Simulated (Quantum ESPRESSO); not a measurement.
# Cl K-edge XANES of AgCl (Pm-3m), part 3 of 3

What does one-electron theory with a core hole give for the Cl K edge of AgCl (Pm-3m)?

Quantum ESPRESSO 7.5; X-ray absorption near-edge structure, plane-wave PAW PBEsol, one-electron final states by a Lanczos continued fraction.

So far. Step 2 (The field without a hole): On this mesh the highest filled and lowest empty levels lie 0.76 eV apart, but the smearing tails reach them, so the set-up went on as for a metal, with the excited electron kept in a neutral cell. Step 3 (Spectrum without a core hole, Cl atom 2): Main maxima below 24 eV (height): 3.3 eV (2.47), 6.8 eV (1.61), 8.3 eV (1.63), 10.4 eV (1.32), 21.0 eV (1.67) and 22.8 eV (1.60). A K edge sees empty p states on the absorber.

**8. Spectrum with XCH, Cl atom 2 (continued)**

The Cl K spectrum, Cl atom 2, excited-electron core hole (neutral cell) (energy from the energy zero of the input (xe0, at the border of filled and empty states); intensity scaled to a mean of 1 over the first 20 eV; the points at xe0, where the cut of filled states can leave a spike, are interpolated):

| E (eV) | intensity |
| --- | --- |
| -2.0 | 0.07 |
| -1.4 | 0.11 |
| -0.8 | 0.19 |
| -0.2 | 0.51 |
| 0.4 | 1.09 |
| 1.0 | 1.22 |
| 1.6 | 0.64 |
| 2.2 | 0.54 |
| 2.8 | 0.79 |
| 3.4 | 1.26 |
| 4.0 | 1.53 |
| 4.6 | 1.25 |
| 5.2 | 0.89 |
| 5.8 | 0.98 |
| 6.4 | 0.86 |
| 7.0 | 0.65 |
| 7.6 | 0.98 |
| 8.2 | 1.08 |
| 8.8 | 0.92 |
| 9.4 | 0.76 |
| 10.0 | 0.70 |
| 10.6 | 0.96 |
| 11.2 | 0.83 |
| 11.8 | 0.90 |
| 12.4 | 0.99 |
| 13.0 | 0.68 |
| 13.6 | 0.59 |
| 14.2 | 0.56 |
| 14.8 | 0.55 |
| 15.4 | 0.80 |
| 16.0 | 0.98 |
| 16.6 | 1.07 |
| 17.2 | 1.40 |
| 17.8 | 1.78 |
| 18.4 | 1.96 |
| 19.0 | 1.48 |
| 19.6 | 1.39 |
| 20.2 | 1.31 |
| 20.8 | 1.41 |
| 21.4 | 1.33 |
| 22.0 | 1.53 |
| 22.6 | 1.40 |
| 23.2 | 1.52 |
| 23.8 | 1.59 |
| 24.4 | 0.99 |
| 25.0 | 1.08 |
| 25.6 | 0.91 |
| 26.2 | 0.79 |
| 26.8 | 0.91 |
| 27.4 | 0.94 |
| 28.0 | 1.02 |
| 28.6 | 0.98 |
| 29.2 | 1.09 |
| 29.8 | 1.05 |
| 30.4 | 1.14 |
| 31.0 | 1.13 |
| 31.6 | 1.27 |

Main maxima below 24 eV (height): 0.8 eV (1.32), 4.0 eV (1.54), 18.3 eV (2.00), 19.6 eV (1.39), 21.0 eV (1.44), 22.0 eV (1.54) and 23.6 eV (1.67). 

The total-energy difference is 2830.91 eV. One term is added: -17.92 eV, since the hole is spin-paired here and a spin-polarised one costs that much less in the free atom (computed apart). The photon energy is then 2812.99 eV. The functional leaves an error in such absolute values: in the free atom PBEsol prices this hole 4.7 eV below PBE (computed apart), and PBE is itself good to a few eV.

**9. Another broadening**

The final state's lifetime shortens with energy, so measured features broaden above the edge; the saved Lanczos coefficients are redrawn with a width that grows.

xspectra_plot.in reads:

```
&input_xspectra
   calculation='xanes_dipole', edge='K'
   prefix='x', outdir='tmp', xiabs=2, xe0=9.2501
   xonly_plot=.true., x_save_file='xanes.sav'
   xniter=3000, xcheck_conv=20, xerror=0.005
   xcoordcrys=.false., xepsilon(1)=1, xepsilon(2)=0, xepsilon(3)=0
/
&plot
   xnepoint=413, xemin=-10, xemax=45, terminator=.true., cut_occ_states=.true.
   gamma_mode='variable', gamma_energy(1)=4, gamma_energy(2)=25, gamma_value(1)=0.32, gamma_value(2)=2.5
/
&pseudos
   filecore='../Cl.wfc'
/
&cut_occ
   cut_desmooth=0.1, cut_stepl=0.05, cut_stepu=0.05, cut_ierror=1e-5
/
6 6 6 0 0 0
```

Started as:

```bash
$ OMP_NUM_THREADS=1 xspectra.x -in xspectra_plot.in > xspectra_plot.out
```

What it wrote:

```text
     [... banner and references ...]
Reading input_file
     -------------------------------------------------------------------------

     calculation: xanes_dipole

     xonly_plot: TRUE
        => only the spectrum plot

     main plot parameters:
        cut_occ_states: TRUE
        gamma_mode:  variable
        -> first, constant up to point ( 4.00, 0.32) [eV]
        -> then, linear up to point (25.00, 2.50) [eV]
        -> finally, constant up to xemax
        xemin [eV]: -10.00
        xemax [eV]:  45.00
        xnepoint:  413
[...]
xemin [eV]: -10.00
        xemax [eV]:  45.00
        xnepoint:  413
        energy-dependent broadening parameter:
         -> first, constant up to point ( 4.00, 0.32) [eV]
         -> then, linear up to point (25.00, 2.50) [eV]
         -> finally, constant up to xemax
        Core level energy [eV]:  -2822.
         (from electron binding energy of neutral atoms in X-ray data booklet)

     Cross-section successfully written in xanes.dat

     -------------------------------------------------------------------------
                                END JOB XSpectra
     -------------------------------------------------------------------------
[key lines of the parts left out:]
Fermi level [eV]:   9.5587
```

It took 2.5 s on 1 MPI rank of Intel Xeon 6975P-C (Granite Rapids), shared host; peak memory 0.05 GiB.

With a Lorentzian half width 0.32 eV up to 4 eV, rising linearly to 2.5 eV at 25 eV, the maxima are 0.8 eV (1.48), 4.0 eV (1.65), 6.0 eV (0.99), 8.0 eV (1.01), 10.8 eV (0.88) and 18.4 eV (1.37).

**10. What the core hole does**

Both curves are counted from their own zero, so only the shift of weight within the empty states shows.

| E (eV) | no hole | XCH |
| --- | --- | --- |
| -2.0 | 0.04 | 0.07 |
| -1.0 | 0.06 | 0.15 |
| 0.0 | 0.12 | 0.71 |
| 1.0 | 0.27 | 1.22 |
| 2.0 | 0.69 | 0.54 |
| 3.0 | 2.13 | 0.94 |
| 4.0 | 1.25 | 1.53 |
| 5.0 | 0.65 | 0.99 |
| 6.0 | 1.18 | 1.03 |
| 7.0 | 1.50 | 0.65 |
| 8.0 | 1.55 | 1.16 |
| 9.0 | 1.32 | 0.86 |
| 10.0 | 1.03 | 0.70 |
| 11.0 | 1.24 | 0.90 |
| 12.0 | 0.96 | 0.96 |
| 13.0 | 0.91 | 0.68 |
| 14.0 | 0.78 | 0.56 |
| 15.0 | 0.89 | 0.60 |
| 16.0 | 0.75 | 0.98 |
| 17.0 | 0.62 | 1.23 |
| 18.0 | 0.74 | 1.92 |
| 19.0 | 0.91 | 1.48 |
| 20.0 | 1.39 | 1.35 |
| 21.0 | 1.67 | 1.44 |
| 22.0 | 1.37 | 1.53 |
| 23.0 | 1.56 | 1.47 |
| 24.0 | 1.56 | 1.37 |
| 25.0 | 1.68 | 1.08 |
| 26.0 | 1.34 | 0.77 |
| 27.0 | 1.45 | 0.92 |
| 28.0 | 1.04 | 1.02 |
| 29.0 | 1.15 | 1.03 |
| 30.0 | 1.01 | 1.06 |
| 31.0 | 1.06 | 1.13 |
| 32.0 | 1.06 | 1.16 |

With each curve scaled to its own mean, the area from −2 to 6 eV with the hole is 6.5 against 5.7, and the centre of weight from −1 to 20 eV moves by +0.7 eV (first and strongest maxima below 20 eV: 3.3 eV (2.47), 6.8 eV (1.61) and 8.3 eV (1.63) without the hole, 0.8 eV (1.32), 4.0 eV (1.54), 18.3 eV (2.00) and 19.6 eV (1.39) with it); the shape changes all the same, by 46 % r.m.s.

**11. Results**

| Property | Result |
| --- | --- |
| absorber and edge | Cl K, atom 2 of the ground-state input (counted from 1) |
| surroundings | 8 Ag at 2.97 Å (cubic, site symmetry m-3m) |
| highest intensity below 16 eV | 4.0 eV above the zero, height 1.54 |
| photon energy of the zero, with the added terms | 2813.0 eV (raw 2830.9 eV; PBEsol puts this hole about 5 eV below PBE, itself good to a few eV) |

The Cl K edge of atom 2, with 8 Ag at 2.97 Å (cubic, site symmetry m-3m), has its highest intensity of the first 16 eV at 4.0 eV above the zero, near 2817 eV in photon energy (PBEsol puts this hole about 5 eV below PBE, itself good to a few eV), 1.5 times the mean level of the first 20 eV (Lorentzian half width 0.4 eV). With each curve scaled to its own mean, the area from −2 to 6 eV with the hole is 6.5 against 5.7, and the centre of weight from −1 to 20 eV moves by +0.7 eV (first and strongest maxima below 20 eV: 3.3 eV (2.47), 6.8 eV (1.61) and 8.3 eV (1.63) without the hole, 0.8 eV (1.32), 4.0 eV (1.54), 18.3 eV (2.00) and 19.6 eV (1.39) with it); the shape changes all the same, by 46 % r.m.s. The holes are only 5.9 Å apart, so the shape is probably not converged with cell size; no larger cell was run here. Lifetime broadening is put in by hand, and intensities beyond about 20 eV depend on it and on the partial waves. The structure is a computed Materials Project entry and may be a hypothetical form.

[Banner, clock and machine lines of the logs are left out without a mark of their own.]

[Logs are printed without paths, hosts, clocks, repeated set-up lines and the standing remarks that a program may print on its own settings, such as how far it seeks lower states.]

[Hosts, paths, dates, database ids (printed as entryN), source tags and the programs' standing remarks are cut or masked in the printed files.]

[Lists of maxima count a maximum above −3 eV only where it reaches 4 % of the highest in the window and stands out from its surroundings by 2 % of it (1.5 % where it reaches 55 %); shoulders and weaker maxima are passed over, and of the rest the first, up to two pre-edge ones and the few strongest are named.]
